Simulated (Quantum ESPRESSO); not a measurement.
# GaAs (F-43m): a volume series of phonon spectra, part 4 of 6

Wanted: mode Grüneisen parameters of GaAs and a free-energy fit over volumes.

Experimental results on record:
- volume expansion coefficient 16.2 1e-6/K, heat capacity C_P per formula unit 46.8 J/mol/K and bulk modulus 74.8 GPa near room temperature (given in “High-Throughput Prediction of Finite-Temperature Properties using the Quasi-Harmonic Approximation”, 2016, arXiv:1603.06924)

Quantum ESPRESSO 7.5; DFT LDA, scalar-relativistic, plane waves, GBRV ultrasoft pseudopotentials.

So far. Step 3 (Relaxation): After the last step pw.x solved the final cell once more on a basis chosen for it, which moves the energy without moving the atoms. Step 4 (Ground state at this cell): On a basis chosen for the relaxed cell the pressure is -0.037 GPa, small enough for phonons.

### 5. A displaced supercell, k-mesh 4×4×4

One atom (for the harmonic constants) or a pair of atoms (for the cubic ones) is moved by a few hundredths of an ångström; the forces on all atoms give a column of force constants. The threshold is tight because the forces are small.

System of this step: GaAs. It takes space group Cm (No. 8, monoclinic). Conventional cell: a = 13.726 Å, b = 7.925 Å, c = 7.925 Å, α = 90.00°, β = 125.26°, γ = 90.00°. Nearest to Ga lie 4 As at 2.41 to 2.44 Å. Nearest to Ga lie 4 As at 2.43 Å. Ga has 4 As at 2.43 Å nearest. Ga has 4 As at 2.43 Å nearest. Farther neighbours are not listed.

disp-00001.in

```
&CONTROL
  calculation = 'scf'
  prefix      = 'x'
  outdir      = './tmp'
  pseudo_dir  = './pseudo'
  tprnfor     = .true.
  disk_io     = 'none'
/
&SYSTEM
  ibrav       = 0
  nat         = 16
  ntyp        = 2
  ecutwfc     = 45.0
  ecutrho     = 270.0
  occupations = 'smearing'
  smearing    = 'gaussian'
  degauss     = 0.002
/
&ELECTRONS
  conv_thr         = 1.0d-11
  mixing_beta      = 0.7
  electron_maxstep = 100
/
ATOMIC_SPECIES
 Ga     69.7230  Ga.upf
 As     74.9216  As.upf
CELL_PARAMETERS angstrom
     0.000000000    5.603659066    5.603659066
     5.603659066    0.000000000    5.603659066
     5.603659066    5.603659066    0.000000000
ATOMIC_POSITIONS crystal
 Ga     0.002523732   0.000000000   0.000000000
 Ga     0.500000000   0.000000000   0.000000000
 Ga     0.000000000   0.500000000   0.000000000
 Ga     0.500000000   0.500000000   0.000000000
 Ga     0.000000000   0.000000000   0.500000000
 Ga     0.500000000   0.000000000   0.500000000
 Ga     0.000000000   0.500000000   0.500000000
 Ga     0.500000000   0.500000000   0.500000000
 As     0.125000000   0.125000000   0.125000000
 As     0.625000000   0.125000000   0.125000000
 As     0.125000000   0.625000000   0.125000000
 As     0.625000000   0.625000000   0.125000000
 As     0.125000000   0.125000000   0.625000000
 As     0.625000000   0.125000000   0.625000000
 As     0.125000000   0.625000000   0.625000000
 As     0.625000000   0.625000000   0.625000000
K_POINTS automatic
 4 4 4 0 0 0
```

Started as:

```sh
OMP_NUM_THREADS=1 mpirun -n 4 pw.x -nk 4 -in disp-00001.in > disp-00001.out
```

The log of the run:

```text
[banner, memory and clock lines left out]
Program PWSCF v.7.5

     Message from routine setup:
     using ibrav=0 with symmetry is DISCOURAGED, use correct ibrav instead

     G-vector sticks info

     bravais-lattice index     =            0
     lattice parameter (alat)  =      14.9756  a.u.
     unit-cell volume          =    2374.8802 (a.u.)^3
     number of atoms/cell      =           16
     number of atomic types    =            2
     number of electrons       =       192.00
     number of Kohn-Sham states=          115
     kinetic-energy cutoff     =      45.0000  Ry
     charge density cutoff     =     270.0000  Ry
     scf convergence threshold =      1.0E-11
     mixing beta               =       0.7000
     number of iterations used =            8  plain     mixing
     Exchange-correlation= SLA  PZ   NOGX NOGC
                           (   1   1   0   0   0   0   0)

     celldm(1)=  14.975646  celldm(2)=   0.000000  celldm(3)=   0.000000
     celldm(4)=   0.000000  celldm(5)=   0.000000  celldm(6)=   0.000000

     crystal axes: (cart. coord. in units of alat)
               a(1) = (   0.000000   0.707107   0.707107 )
               a(2) = (   0.707107   0.000000   0.707107 )
               a(3) = (   0.707107   0.707107   0.000000 )

     reciprocal axes: (cart. coord. in units 2 pi/alat)
               b(1) = ( -0.707107  0.707107  0.707107 )
               b(2) = (  0.707107 -0.707107  0.707107 )
               b(3) = (  0.707107  0.707107 -0.707107 )

     PseudoPot. # 1 for Ga read from file:
     ./pseudo/Ga.upf
     Pseudo is Ultrasoft + core correction, Zval = 19.0
     Using radial grid of  871 points,  6 beta functions with:
                l(1) =   0
                l(2) =   0
                l(3) =   1
                l(4) =   1
                l(5) =   2
                l(6) =   2
     Q(r) pseudized with  8 coefficients,  rinner =    1.250   1.250   1.250
                                                       1.250   1.250

     PseudoPot. # 2 for As read from file:
     ./pseudo/As.upf
     Pseudo is Ultrasoft + core correction, Zval =  5.0
     Using radial grid of  875 points,  6 beta functions with:
                l(1) =   0
                l(2) =   0
                l(3) =   1
                l(4) =   1
                l(5) =   2
                l(6) =   2
     Q(r) pseudized with  8 coefficients,  rinner =    1.300   1.300   1.300
                                                       1.300   1.300

     atomic species   valence    mass     pseudopotential
     Ga               19.00    69.72300     Ga( 1.00)
     As                5.00    74.92160     As( 1.00)

      2 Sym. Ops. (no inversion) found

   Cartesian axes

     site n.     atom                  positions (alat units)
         1        Ga     tau(   1) = (   0.0000000   0.0017845   0.0017845  )
         2        Ga     tau(   2) = (   0.0000000   0.3535534   0.3535534  )
         3        Ga     tau(   3) = (   0.3535534   0.0000000   0.3535534  )
         4        Ga     tau(   4) = (   0.3535534   0.3535534   0.7071068  )
         5        Ga     tau(   5) = (   0.3535534   0.3535534   0.0000000  )
         6        Ga     tau(   6) = (   0.3535534   0.7071068   0.3535534  )
         7        Ga     tau(   7) = (   0.7071068   0.3535534   0.3535534  )
         8        Ga     tau(   8) = (   0.7071068   0.7071068   0.7071068  )
         9        As     tau(   9) = (   0.1767767   0.1767767   0.1767767  )
        10        As     tau(  10) = (   0.1767767   0.5303301   0.5303301  )
        11        As     tau(  11) = (   0.5303301   0.1767767   0.5303301  )
        12        As     tau(  12) = (   0.5303301   0.5303301   0.8838835  )
        13        As     tau(  13) = (   0.5303301   0.5303301   0.1767767  )
        14        As     tau(  14) = (   0.5303301   0.8838835   0.5303301  )
        15        As     tau(  15) = (   0.8838835   0.5303301   0.5303301  )
        16        As     tau(  16) = (   0.8838835   0.8838835   0.8838835  )

     number of k points=    24  Gaussian smearing, width (Ry)=  0.0020
                       cart. coord. in units 2pi/alat
        k(    1) = (   0.0000000   0.0000000   0.0000000), wk =   0.0312500
        k(    2) = (   0.1767767   0.1767767  -0.1767767), wk =   0.1250000
        k(    3) = (  -0.3535534  -0.3535534   0.3535534), wk =   0.0625000
        k(    4) = (   0.3535534   0.0000000   0.0000000), wk =   0.0625000
        k(    5) = (  -0.1767767  -0.5303301   0.5303301), wk =   0.1250000
        k(    6) = (   0.0000000  -0.3535534   0.3535534), wk =   0.0625000
        k(    7) = (  -0.7071068   0.0000000   0.0000000), wk =   0.0312500
        k(    8) = (  -0.7071068   0.3535534   0.0000000), wk =   0.1250000
        k(    9) = (  -0.1767767   0.1767767   0.1767767), wk =   0.0625000
        k(   10) = (   0.1767767   0.1767767   0.1767767), wk =   0.0625000
        k(   11) = (   0.3535534  -0.3535534  -0.3535534), wk =   0.0312500
        k(   12) = (  -0.3535534  -0.3535534  -0.3535534), wk =   0.0312500
        k(   13) = (   0.0000000   0.3535534  -0.0000000), wk =   0.1250000
        k(   14) = (   0.1767767  -0.5303301  -0.5303301), wk =   0.0625000
        k(   15) = (  -0.5303301  -0.1767767  -0.5303301), wk =   0.1250000
        k(   16) = (   0.5303301   0.1767767  -0.5303301), wk =   0.1250000
        k(   17) = (  -0.5303301   0.1767767   0.5303301), wk =   0.1250000
        k(   18) = (   0.5303301  -0.1767767   0.5303301), wk =   0.1250000
        k(   19) = (  -0.1767767  -0.5303301  -0.5303301), wk =   0.0625000
        k(   20) = (   0.0000000  -0.3535534  -0.3535534), wk =   0.0625000
        k(   21) = (  -0.3535534  -0.0000000  -0.3535534), wk =   0.1250000
        k(   22) = (   0.3535534  -0.0000000  -0.3535534), wk =   0.1250000
        k(   23) = (  -0.0000000  -0.7071068   0.0000000), wk =   0.0625000
        k(   24) = (   0.3535534  -0.7071068   0.0000000), wk =   0.0625000

     Dense  grid:   178119 G-vectors     FFT dimensions: (  80,  80,  80)

     Smooth grid:    96905 G-vectors     FFT dimensions: (  64,  64,  64)

     Initial potential from superposition of free atoms

     starting charge     183.9983, renormalised to     192.0000
     Starting wfcs are  128 randomized atomic wfcs

     per-process dynamical memory:   295.8 Mb

     Self-consistent Calculation

     iteration #  1     ecut=    45.00 Ry     beta= 0.70
     Davidson diagonalization with overlap
     ethr =  1.00E-02,  avg # of iterations =  4.0

     total energy              =   -3604.02042601 Ry
[...]
total energy              =   -3638.60745129 Ry
     estimated scf accuracy    <       0.00000003 Ry

     iteration # 12     ecut=    45.00 Ry     beta= 0.70
     Davidson diagonalization with overlap
     ethr =  1.37E-11,  avg # of iterations =  6.4

     total energy              =   -3638.60745132 Ry
     estimated scf accuracy    <       0.00000007 Ry

     iteration # 13     ecut=    45.00 Ry     beta= 0.70
     Davidson diagonalization with overlap
     ethr =  1.37E-11,  avg # of iterations =  2.2

     total energy              =   -3638.60745133 Ry
     estimated scf accuracy    <          5.5E-09 Ry

     iteration # 14     ecut=    45.00 Ry     beta= 0.70
     Davidson diagonalization with overlap
     ethr =  2.88E-12,  avg # of iterations =  2.0

     total energy              =   -3638.60745133 Ry
     estimated scf accuracy    <          4.7E-10 Ry

     iteration # 15     ecut=    45.00 Ry     beta= 0.70
     Davidson diagonalization with overlap
     ethr =  2.46E-13,  avg # of iterations =  4.1

     total energy              =   -3638.60745133 Ry
     estimated scf accuracy    <          2.6E-11 Ry

     iteration # 16     ecut=    45.00 Ry     beta= 0.70
     Davidson diagonalization with overlap
     ethr =  1.00E-13,  avg # of iterations =  2.0

     End of self-consistent calculation

          k = 0.0000 0.0000 0.0000 ( 12039 PWs)   bands (ev):

   -86.6842 -86.6839 -86.6838 -86.6837 -86.6835 -86.6835 -86.6769 -86.6764
   -86.6761 -86.6760 -86.6760 -86.6760 -86.6758 -86.6757 -86.6757 -86.6755
   -86.6755 -86.6755 -86.6680 -86.6680 -86.6679 -86.6678 -86.6677 -86.6673
    -7.6979  -7.6955  -7.6948  -7.6631  -7.6621  -7.6620  -7.6591  -7.5734
    -7.5733  -7.5721  -7.5519  -7.5516  -7.5512  -7.5508  -7.5508  -7.5501
    -7.5499  -7.5493  -7.5181  -7.5171  -7.5171  -7.5169  -7.5168  -7.5165
    -7.5152  -7.5149  -7.5144  -7.4891  -7.4882  -7.4834  -7.4811  -7.4808
    -7.4808  -7.4806  -7.4805  -7.4794  -7.4767  -7.4693  -7.4679  -7.4673
    -5.6669  -3.8286  -3.8162  -3.8161  -3.8043  -3.0490  -3.0414  -3.0335
     0.3004   0.3015   0.3019   0.4558   0.4679   0.4683   0.4814   4.5279
     4.5331   4.5348   4.5350   4.5367   4.5418   6.1124   6.1258   6.1280
     6.1288   6.1345   6.1352   6.1375   6.1509   7.3106   7.3183   7.3263
     7.8073   8.2298   8.2343   8.2346   8.2392   8.5956   8.6084   8.6213
     8.8473   8.8474   8.8474  11.0017  11.0068  11.0124  11.8994  11.9046
    11.9162  11.9171  11.9226

          k = 0.1768 0.1768-0.1768 ( 12101 PWs)   bands (ev):

   -86.6842 -86.6841 -86.6838 -86.6838 -86.6836 -86.6836 -86.6769 -86.6765
   -86.6762 -86.6761 -86.6760 -86.6759 -86.6759 -86.6759 -86.6758 -86.6758
[...]
11.5945  11.9648  11.9836

          k =-0.3536-0.3536 0.3536 ( 12104 PWs)   bands (ev):

[...]
12.0177  12.0245  13.2688

          k = 0.3536 0.0000 0.0000 ( 12087 PWs)   bands (ev):

[...]
12.0057  12.0070  12.3541

          k =-0.1768-0.5303 0.5303 ( 12113 PWs)   bands (ev):

[...]
12.7589  12.7671  12.8036

          k = 0.0000-0.3536 0.3536 ( 12088 PWs)   bands (ev):

[...]
11.9225  12.7135  12.8949

          k =-0.7071 0.0000 0.0000 ( 12150 PWs)   bands (ev):

[...]
12.9888  12.9892  12.9938

          k =-0.7071 0.3536 0.0000 ( 12180 PWs)   bands (ev):

[...]
12.6016  12.6090  12.6161

          k =-0.1768 0.1768 0.1768 ( 12101 PWs)   bands (ev):

[...]
11.5913  11.9663  11.9769

          k = 0.1768 0.1768 0.1768 ( 12101 PWs)   bands (ev):

[...]
11.6045  11.9711  11.9822

          k = 0.3536-0.3536-0.3536 ( 12104 PWs)   bands (ev):

[...]
12.0184  12.0197  13.2645

          k =-0.3536-0.3536-0.3536 ( 12104 PWs)   bands (ev):

[...]
12.0155  12.0274  13.2675

          k = 0.0000 0.3536-0.0000 ( 12087 PWs)   bands (ev):

[...]
12.0040  12.0088  12.3448

          k = 0.1768-0.5303-0.5303 ( 12113 PWs)   bands (ev):

[...]
12.7603  12.7615  12.8062

          k =-0.5303-0.1768-0.5303 ( 12113 PWs)   bands (ev):

[...]
12.7610  12.7654  12.8011

          k = 0.5303 0.1768-0.5303 ( 12113 PWs)   bands (ev):

[...]
12.7598  12.7691  12.7998

          k =-0.5303 0.1768 0.5303 ( 12113 PWs)   bands (ev):

[...]
12.7598  12.7650  12.8077

          k = 0.5303-0.1768 0.5303 ( 12113 PWs)   bands (ev):

[...]
12.7588  12.7635  12.8045

          k =-0.1768-0.5303-0.5303 ( 12113 PWs)   bands (ev):

[...]
12.7617  12.7684  12.7963

          k = 0.0000-0.3536-0.3536 ( 12088 PWs)   bands (ev):

[...]
11.9227  12.7139  12.8892

          k =-0.3536-0.0000-0.3536 ( 12088 PWs)   bands (ev):

[...]
11.9196  12.7159  12.8873

          k = 0.3536-0.0000-0.3536 ( 12088 PWs)   bands (ev):

[...]
11.9254  12.7117  12.8946

          k =-0.0000-0.7071 0.0000 ( 12150 PWs)   bands (ev):

[...]
12.9768  12.9889  12.9892

          k = 0.3536-0.7071 0.0000 ( 12180 PWs)   bands (ev):

[...]
-7.4987  -7.4987  -7.4985  -7.4984  -7.4918  -7.4916  -7.4912  -7.4909
    -7.4845  -7.4844  -7.4828  -7.4827  -7.4759  -7.4757  -7.4752  -7.4751
    -4.5117  -4.4990  -4.4961  -4.4837  -3.3123  -3.3004  -3.2983  -3.2863
     0.7653   0.7733   0.7806   0.7884   2.5082   2.5159   2.5180   2.5254
     3.3350   3.3406   3.3458   3.3517   4.7997   4.8043   4.8103   4.8139
     4.8956   4.9004   4.9028   4.9081   5.9455   5.9570   5.9628   5.9747
    10.3266  10.3348  10.3371  10.3449  10.5982  10.6050  10.6061  10.6124
    10.7816  10.7888  10.7896  10.7978  12.5114  12.5159  12.5192  12.5220
    12.5980  12.6076  12.6128

     the Fermi energy is     7.6524 ev

!    total energy              =   -3638.60745133 Ry
     estimated scf accuracy    <          9.0E-12 Ry
     smearing contrib. (-TS)   =      -0.00000000 Ry
     internal energy E=F+TS    =   -3638.60745133 Ry

     The total energy is F=E-TS. E is the sum of the following terms:
     one-electron contribution =   -3236.16380515 Ry
     hartree contribution      =    1680.94673949 Ry
     xc contribution           =    -631.28386837 Ry
     ewald contribution        =   -1452.10651730 Ry

     convergence has been achieved in  16 iterations

     Forces acting on atoms (cartesian axes, Ry/au):

     atom    1 type  1   force =    -0.00021187   -0.00565805   -0.00565805
     atom    2 type  1   force =     0.00000700    0.00065311    0.00065311
     atom    3 type  1   force =     0.00032896   -0.00054351    0.00032339
     atom    4 type  1   force =    -0.00033105    0.00032274   -0.00054804
     atom    5 type  1   force =     0.00032896    0.00032339   -0.00054351
     atom    6 type  1   force =    -0.00033105   -0.00054804    0.00032274
     atom    7 type  1   force =    -0.00000264   -0.00000690   -0.00000690
     atom    8 type  1   force =    -0.00000048    0.00008342    0.00008342
     atom    9 type  2   force =     0.00216041    0.00249670    0.00249670
     atom   10 type  2   force =    -0.00198181    0.00235766    0.00235766
     atom   11 type  2   force =     0.00001783    0.00034397    0.00037069
     atom   12 type  2   force =    -0.00000052   -0.00010065   -0.00010245
     atom   13 type  2   force =     0.00001783    0.00037069    0.00034397
     atom   14 type  2   force =    -0.00000052   -0.00010245   -0.00010065
     atom   15 type  2   force =    -0.00010604    0.00000368    0.00000368
     atom   16 type  2   force =     0.00010500    0.00000425    0.00000425

     Total force =     0.009987     Total SCF correction =     0.000018
     Message from routine punch:
     Nothing written, as per user request (disk_io='none')
```

Run time: 6.2 min. Hardware: 4 MPI ranks of Arm Neoverse V2, shared host.

Numbers from this step:

```yaml
gap_on_the_k_mesh: 0.4810 eV
```

Force by atom:

```tsv
atom	x (eV/Å)	y (eV/Å)	z (eV/Å)	size
Ga1	-0.005	-0.145	-0.145	0.206
Ga2	0.000	0.017	0.017	0.024
Ga3	0.008	-0.014	0.008	0.018
Ga4	-0.009	0.008	-0.014	0.018
Ga5	0.008	0.008	-0.014	0.018
Ga6	-0.009	-0.014	0.008	0.018
Ga7	0.000	0.000	0.000	0.000
Ga8	0.000	0.002	0.002	0.003
As9	0.056	0.064	0.064	0.106
As10	-0.051	0.061	0.061	0.100
As11	0.000	0.009	0.010	0.013
As12	0.000	-0.003	-0.003	0.004
As13	0.000	0.010	0.009	0.013
As14	0.000	-0.003	-0.003	0.004
As15	-0.003	0.000	0.000	0.003
As16	0.003	0.000	0.000	0.003
```

At this level the gap is 0.48 eV on the k-mesh of the self-consistent run, which can miss the band edges.

### 6. A displaced supercell, k-mesh 4×4×4 (run 2)

One atom (for the harmonic constants) or a pair of atoms (for the cubic ones) is moved by a few hundredths of an ångström; the forces on all atoms give a column of force constants. The threshold is tight because the forces are small.

disp-00002.in, as its differences from disp-00001.in of step 5:

```diff
@@ -31,3 +31,3 @@
 ATOMIC_POSITIONS crystal
- Ga     0.002523732   0.000000000   0.000000000
+ Ga     0.000000000   0.000000000   0.000000000
  Ga     0.500000000   0.000000000   0.000000000
@@ -39,3 +39,3 @@
  Ga     0.500000000   0.500000000   0.500000000
- As     0.125000000   0.125000000   0.125000000
+ As     0.127523732   0.125000000   0.125000000
  As     0.625000000   0.125000000   0.125000000
```

Started as:

```sh
OMP_NUM_THREADS=1 mpirun -n 4 pw.x -nk 4 -in disp-00002.in > disp-00002.out
```

The log of the run:

```text
[banner, memory and clock lines left out]
Program PWSCF v.7.5

     Message from routine setup:
     using ibrav=0 with symmetry is DISCOURAGED, use correct ibrav instead

     G-vector sticks info

     bravais-lattice index     =            0
     lattice parameter (alat)  =      14.9756  a.u.
     unit-cell volume          =    2374.8802 (a.u.)^3
     number of atoms/cell      =           16
     number of atomic types    =            2
[...]
atom    2 type  1   force =    -0.00216302    0.00249430    0.00249430
     atom    3 type  1   force =    -0.00001573    0.00036387    0.00034876
[...]
atom   15 type  2   force =    -0.00000109   -0.00005126   -0.00005126
     atom   16 type  2   force =    -0.00000014    0.00003387    0.00003387

     Total force =     0.010547     Total SCF correction =     0.000011
     Message from routine punch:
     Nothing written, as per user request (disk_io='none')
[key lines of the parts left out:]
!    total energy              =   -3638.60743406 Ry
the Fermi energy is     7.6523 ev
convergence has been achieved in  16 iterations
```

Elapsed: 6.3 min, on 4 MPI ranks; 25 min of CPU time.

(Continued in part 5 of 6.)

[Logs are printed without paths, hosts, clocks, repeated set-up lines and the standing remarks that a program may print on its own settings, such as how far it seeks lower states.]

[Hosts, paths, dates, database ids (printed as entryN), source tags and the programs' standing remarks are cut or masked in the printed files.]

[A step with changed settings may run another functional than the one named; its input shows which.]

[Of the runs on displaced cells, only some may be shown.]
